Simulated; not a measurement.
# LuAl2 (Fd-3m): electron–phonon coupling and resistivity

Wanted: the electron–phonon coupling λ, α²F(ω) and the phonon-limited resistivity of LuAl2 (Fd-3m), on meshes from cheap to dear.

Program: an electronic-structure code. Level of theory: DFT PBEsol, scalar-relativistic, plane waves, PAW. Results are calculated unless marked as measured.

**What experiment says.**

For LuAl2 (literature value for the reference compound), “Strongly hybridized electronic structure of YbAl2: An angle-resolved photoemission study” (2012, arxiv:1210.7296) quotes earlier work: Sommerfeld coefficient γ (electronic specific heat coefficient, per mol formula unit) 5.7 mJ/(mol K²).

This is a report of a sequence of runs, with most program output left out.

## (1) Set-up

Symmetry: Fd-3m, No. 227, cubic system. The conventional cell has a = 7.712 Å, b = 7.712 Å, c = 7.712 Å, α = 90.00°, β = 90.00°, γ = 90.00°. Nearest to Lu lie 12 Al at 3.20 Å and 4 Lu at 3.34 Å. Nearest to Al lie 6 Al at 2.73 Å and 6 Lu at 3.20 Å. Farther neighbours are not listed.

As a file:

```cif
data_structure
_symmetry_space_group_name_H-M 'Fd-3m:1'
_symmetry_Int_Tables_number 227
_cell_length_a 7.7123
_cell_length_b 7.7123
_cell_length_c 7.7123
_cell_angle_alpha 90.000
_cell_angle_beta 90.000
_cell_angle_gamma 90.000
_cell_volume 458.73
loop_
_atom_site_label
_atom_site_type_symbol
_atom_site_symmetry_multiplicity
_atom_site_Wyckoff_symbol
_atom_site_fract_x
_atom_site_fract_y
_atom_site_fract_z
_atom_site_occupancy
Lu1 Lu 8 a 0.50000 0.00000 0.50000 1
Al1 Al 16 d 0.12500 0.62500 0.12500 1
```

## (2) Relaxation

Lattice constant and positions set the bands and the force constants, so the cell is relaxed first.

The input, input.yaml:

```yaml
crystal:
  lattice:
    - [0.0, 3.8561654466, 3.8561654466]
    - [3.8561654466, 0.0, 3.8561654466]
    - [3.8561654466, 3.8561654466, 0.0]
  atoms:
    - { symbol: Lu, position: [0.5, 0.5, 0.5] }
    - { symbol: Lu, position: [0.75, 0.75, 0.75] }
    - { symbol: Al, position: [0.125, 0.125, 0.125] }
    - { symbol: Al, position: [0.625, 0.125, 0.125] }
    - { symbol: Al, position: [0.125, 0.625, 0.125] }
    - { symbol: Al, position: [0.125, 0.125, 0.625] }
kpoints:
  mp_grid: { grid: [6, 6, 6] }
hamiltonian:
  xc: pbesol
scf:
  occupations: { method: gaussian, width: 0.1 }
output:
  forces: true
  stress: true
  eigenvalues: true
relax:
  adjacent_minimum: "off"
  f_tol: 0.005
  max_steps: 80
  cell: { stress_tol: 0.05 }
```

The run is started by

```
dft run input.yaml --threads 16 --pin off --max-ram 61440MiB --backend cuda --events-out ev --progress --plain --runs-dir out
```

Elapsed: 2.5 s, on 1 × NVIDIA GB200 with 16 threads of Arm Neoverse V2, shared host; peak memory 1.1 GiB; 8.6 s of CPU time.

Step by step:

| step | energy less that of the first step (eV) | largest force component (eV/Å) | pressure (GPa) | volume (Å³) |
| --- | --- | --- | --- | --- |
| 1 | 0.0000 | 0.0000 | -1.33 | 114.68 |
| 2 | -0.0066 | 0.0000 | 0.66 | 112.11 |
| 3 | -0.0079 | 0.0000 | -0.01 | 112.95 |
| 4* | -0.0073 | 0.0000 | -0.02 | 112.95 |

Relaxation steps marked * repeat the geometry before them on a plane-wave basis chosen anew for their cell, so energy and pressure can jump there.

The run keeps the 48 symmetry operations that it works with, so distortions that break them were not tested.

| conventional cell, symmetrised | before | after | change |
| --- | --- | --- | --- |
| a (Å) | 7.712 | 7.673 | -0.5 % |
| b (Å) | 7.712 | 7.673 | -0.5 % |
| c (Å) | 7.712 | 7.673 | -0.5 % |
| volume (Å³/atom) | 19.11 | 18.83 | -1.5 % |

Final coordinates:

```cif
data_structure
_symmetry_space_group_name_H-M 'P 1'
_symmetry_Int_Tables_number 1
_cell_length_a 5.4259
_cell_length_b 5.4259
_cell_length_c 5.4259
_cell_angle_alpha 60.000
_cell_angle_beta 60.000
_cell_angle_gamma 60.000
_cell_volume 112.95
loop_
_atom_site_label
_atom_site_type_symbol
_atom_site_fract_x
_atom_site_fract_y
_atom_site_fract_z
_atom_site_occupancy
Lu1 Lu 0.50000 0.50000 0.50000 1
Lu2 Lu 0.75000 0.75000 0.75000 1
Al3 Al 0.12500 0.12500 0.12500 1
Al4 Al 0.62500 0.12500 0.12500 1
Al5 Al 0.12500 0.62500 0.12500 1
Al6 Al 0.12500 0.12500 0.62500 1
```

This step gave:

```yaml
pressure: -0.02196 GPa
volume_per_atom: 18.83 Å³
metallic_on_mesh: yes
gap_on_the_k_mesh: 0 eV
```

The largest force is now zero by symmetry and the largest stress component 0.022 GPa, small enough for phonons.

## (3) Coupling and resistivity: q 2×2×2, k 6×6×6, scattering 12×12×12

Phonons, couplings and the Boltzmann equation in one run.

The input, input.yaml:

```yaml
crystal:
  lattice:
    - [0.0, 3.8366761489, 3.8366761489]
    - [3.8366761489, 0.0, 3.8366761489]
    - [3.8366761489, 3.8366761489, 0.0]
  atoms:
    - { symbol: Lu, position: [0.5, 0.5, 0.5] }
    - { symbol: Lu, position: [0.75, 0.75, 0.75] }
    - { symbol: Al, position: [0.125, 0.125, 0.125] }
    - { symbol: Al, position: [0.625, 0.125, 0.125] }
    - { symbol: Al, position: [0.125, 0.625, 0.125] }
    - { symbol: Al, position: [0.125, 0.125, 0.625] }
kpoints:
  mp_grid: { grid: [6, 6, 6] }
hamiltonian:
  xc: pbesol
scf:
  occupations: { method: methfessel_paxton, width: 0.2 }
output:
  eigenvalues: true
phonons:
  method: dfpt
  qmesh: [2, 2, 2]
  temperatures: { t_max: 1000, t_step: 50 }
  qpath:
    path:
      - [[0.0, 0.0, 0.0], [0.5, 0.0, 0.5], [0.625, 0.25, 0.625]]
      - [[0.375, 0.375, 0.75], [0.0, 0.0, 0.0], [0.5, 0.5, 0.5], [0.5, 0.25, 0.75], [0.5, 0.0, 0.5]]
    npoints: 6
  electrical_resistivity:
    mesh: [12, 12, 12]
    temperatures: [20.0, 50.0, 80.0, 100.0, 150.0, 200.0, 273.0, 300.0, 400.0, 500.0, 600.0, 800.0]
  superconductivity: { mesh: [12, 12, 12] }
```

Run time: 31 s. Hardware: 1 × NVIDIA GB200 with 16 threads; peak memory 4.1 GiB.

This step gave:

| Property | Result |
| --- | --- |
| zero-point energy | 0.2243 eV/cell |
| share of imaginary modes in the plain interpolation between solved wavevectors | 0 |
| highest frequency, solved or plainly interpolated | 429.9 cm⁻¹ |
| mean sound speed | 3.449 km/s |
| Debye temperature elastic | 386 K |
| Debye temperature (second moment) | 413 K |
| resistivity at 300 K | 24.41 μΩ cm |
| coupling constant λ | 0.3865 |
| density of states at the Fermi level | 1.912 states/eV a spin and cell |
| log mean phonon energy ħω_log | 18.58 meV |
| transport coupling constant λ_tr | 0.4007, 0.4007, 0.4007 (xx, yy, zz) |
| Drude plasma energy | 4.24, 4.24, 4.24 eV (xx, yy, zz) |
| resistivity times mean free path | 13.85, 13.85, 13.85 × 10⁻¹⁶ Ω m² (xx, yy, zz) |
| second-moment phonon energy ħω₂ | 23.61 meV |

The Eliashberg function α²F has structure finer than the step of the table below, so its rows give means over 2 meV, whole bins alone (the curve runs from 0.209 to 53.2 meV). Peaks (meV: height): α²F 11.5: 0.194, 13.1: 0.493, 20.7: 0.264, 29.0: 0.288, 29.8: 0.440, 30.7: 0.566, 37.8: 0.194; α²F tr 10.2: 0.212, 11.5: 0.209, 13.1: 0.504, 20.7: 0.264, 29.0: 0.299, 29.8: 0.422, 30.7: 0.490.

The Eliashberg function α²F by phonon energy; means over each step:

| phonon energy (meV) | α²F | α²F tr |
| --- | --- | --- |
| 2 | 2.2e-4 | 7.8e-5 |
| 4 | 0.00178 | 9.7e-4 |
| 6 | 0.00651 | 0.00467 |
| 8 | 0.0232 | 0.0204 |
| 10 | 0.110 | 0.131 |
| 12 | 0.202 | 0.222 |
| 14 | 0.188 | 0.183 |
| 16 | 0 | 0 |
| 18 | 0 | 0 |
| 20 | 0.0724 | 0.0716 |
| 22 | 0.128 | 0.129 |
| 24 | 0.105 | 0.112 |
| 26 | 0.125 | 0.143 |
| 28 | 0.154 | 0.169 |
| 30 | 0.375 | 0.347 |
| 32 | 0.125 | 0.101 |
| 34 | 0 | 0 |
| 36 | 0.0578 | 0.0661 |
| 38 | 0.136 | 0.140 |
| 40 | 0.0304 | 0.0297 |
| 42 | 0.0438 | 0.0485 |
| 44 | 0.0316 | 0.0374 |
| 46 | 0.0191 | 0.0212 |
| 48 | 0.0458 | 0.0603 |
| 50 | 0.0468 | 0.0569 |
| 52 | 0.0146 | 0.0180 |

By its own test the run is not converged in the mesh. λ = 0.387 and 24.4 μΩ cm at 300 K.

(Part 1 of 2 ends here.)

[Logs are printed without paths, hosts, clocks, repeated set-up lines and the standing remarks that a program may print on its own settings, such as how far it seeks lower states.]

[Hosts, paths, dates, database ids (printed as entryN), source tags and the programs' standing remarks are cut or masked in the printed files.]
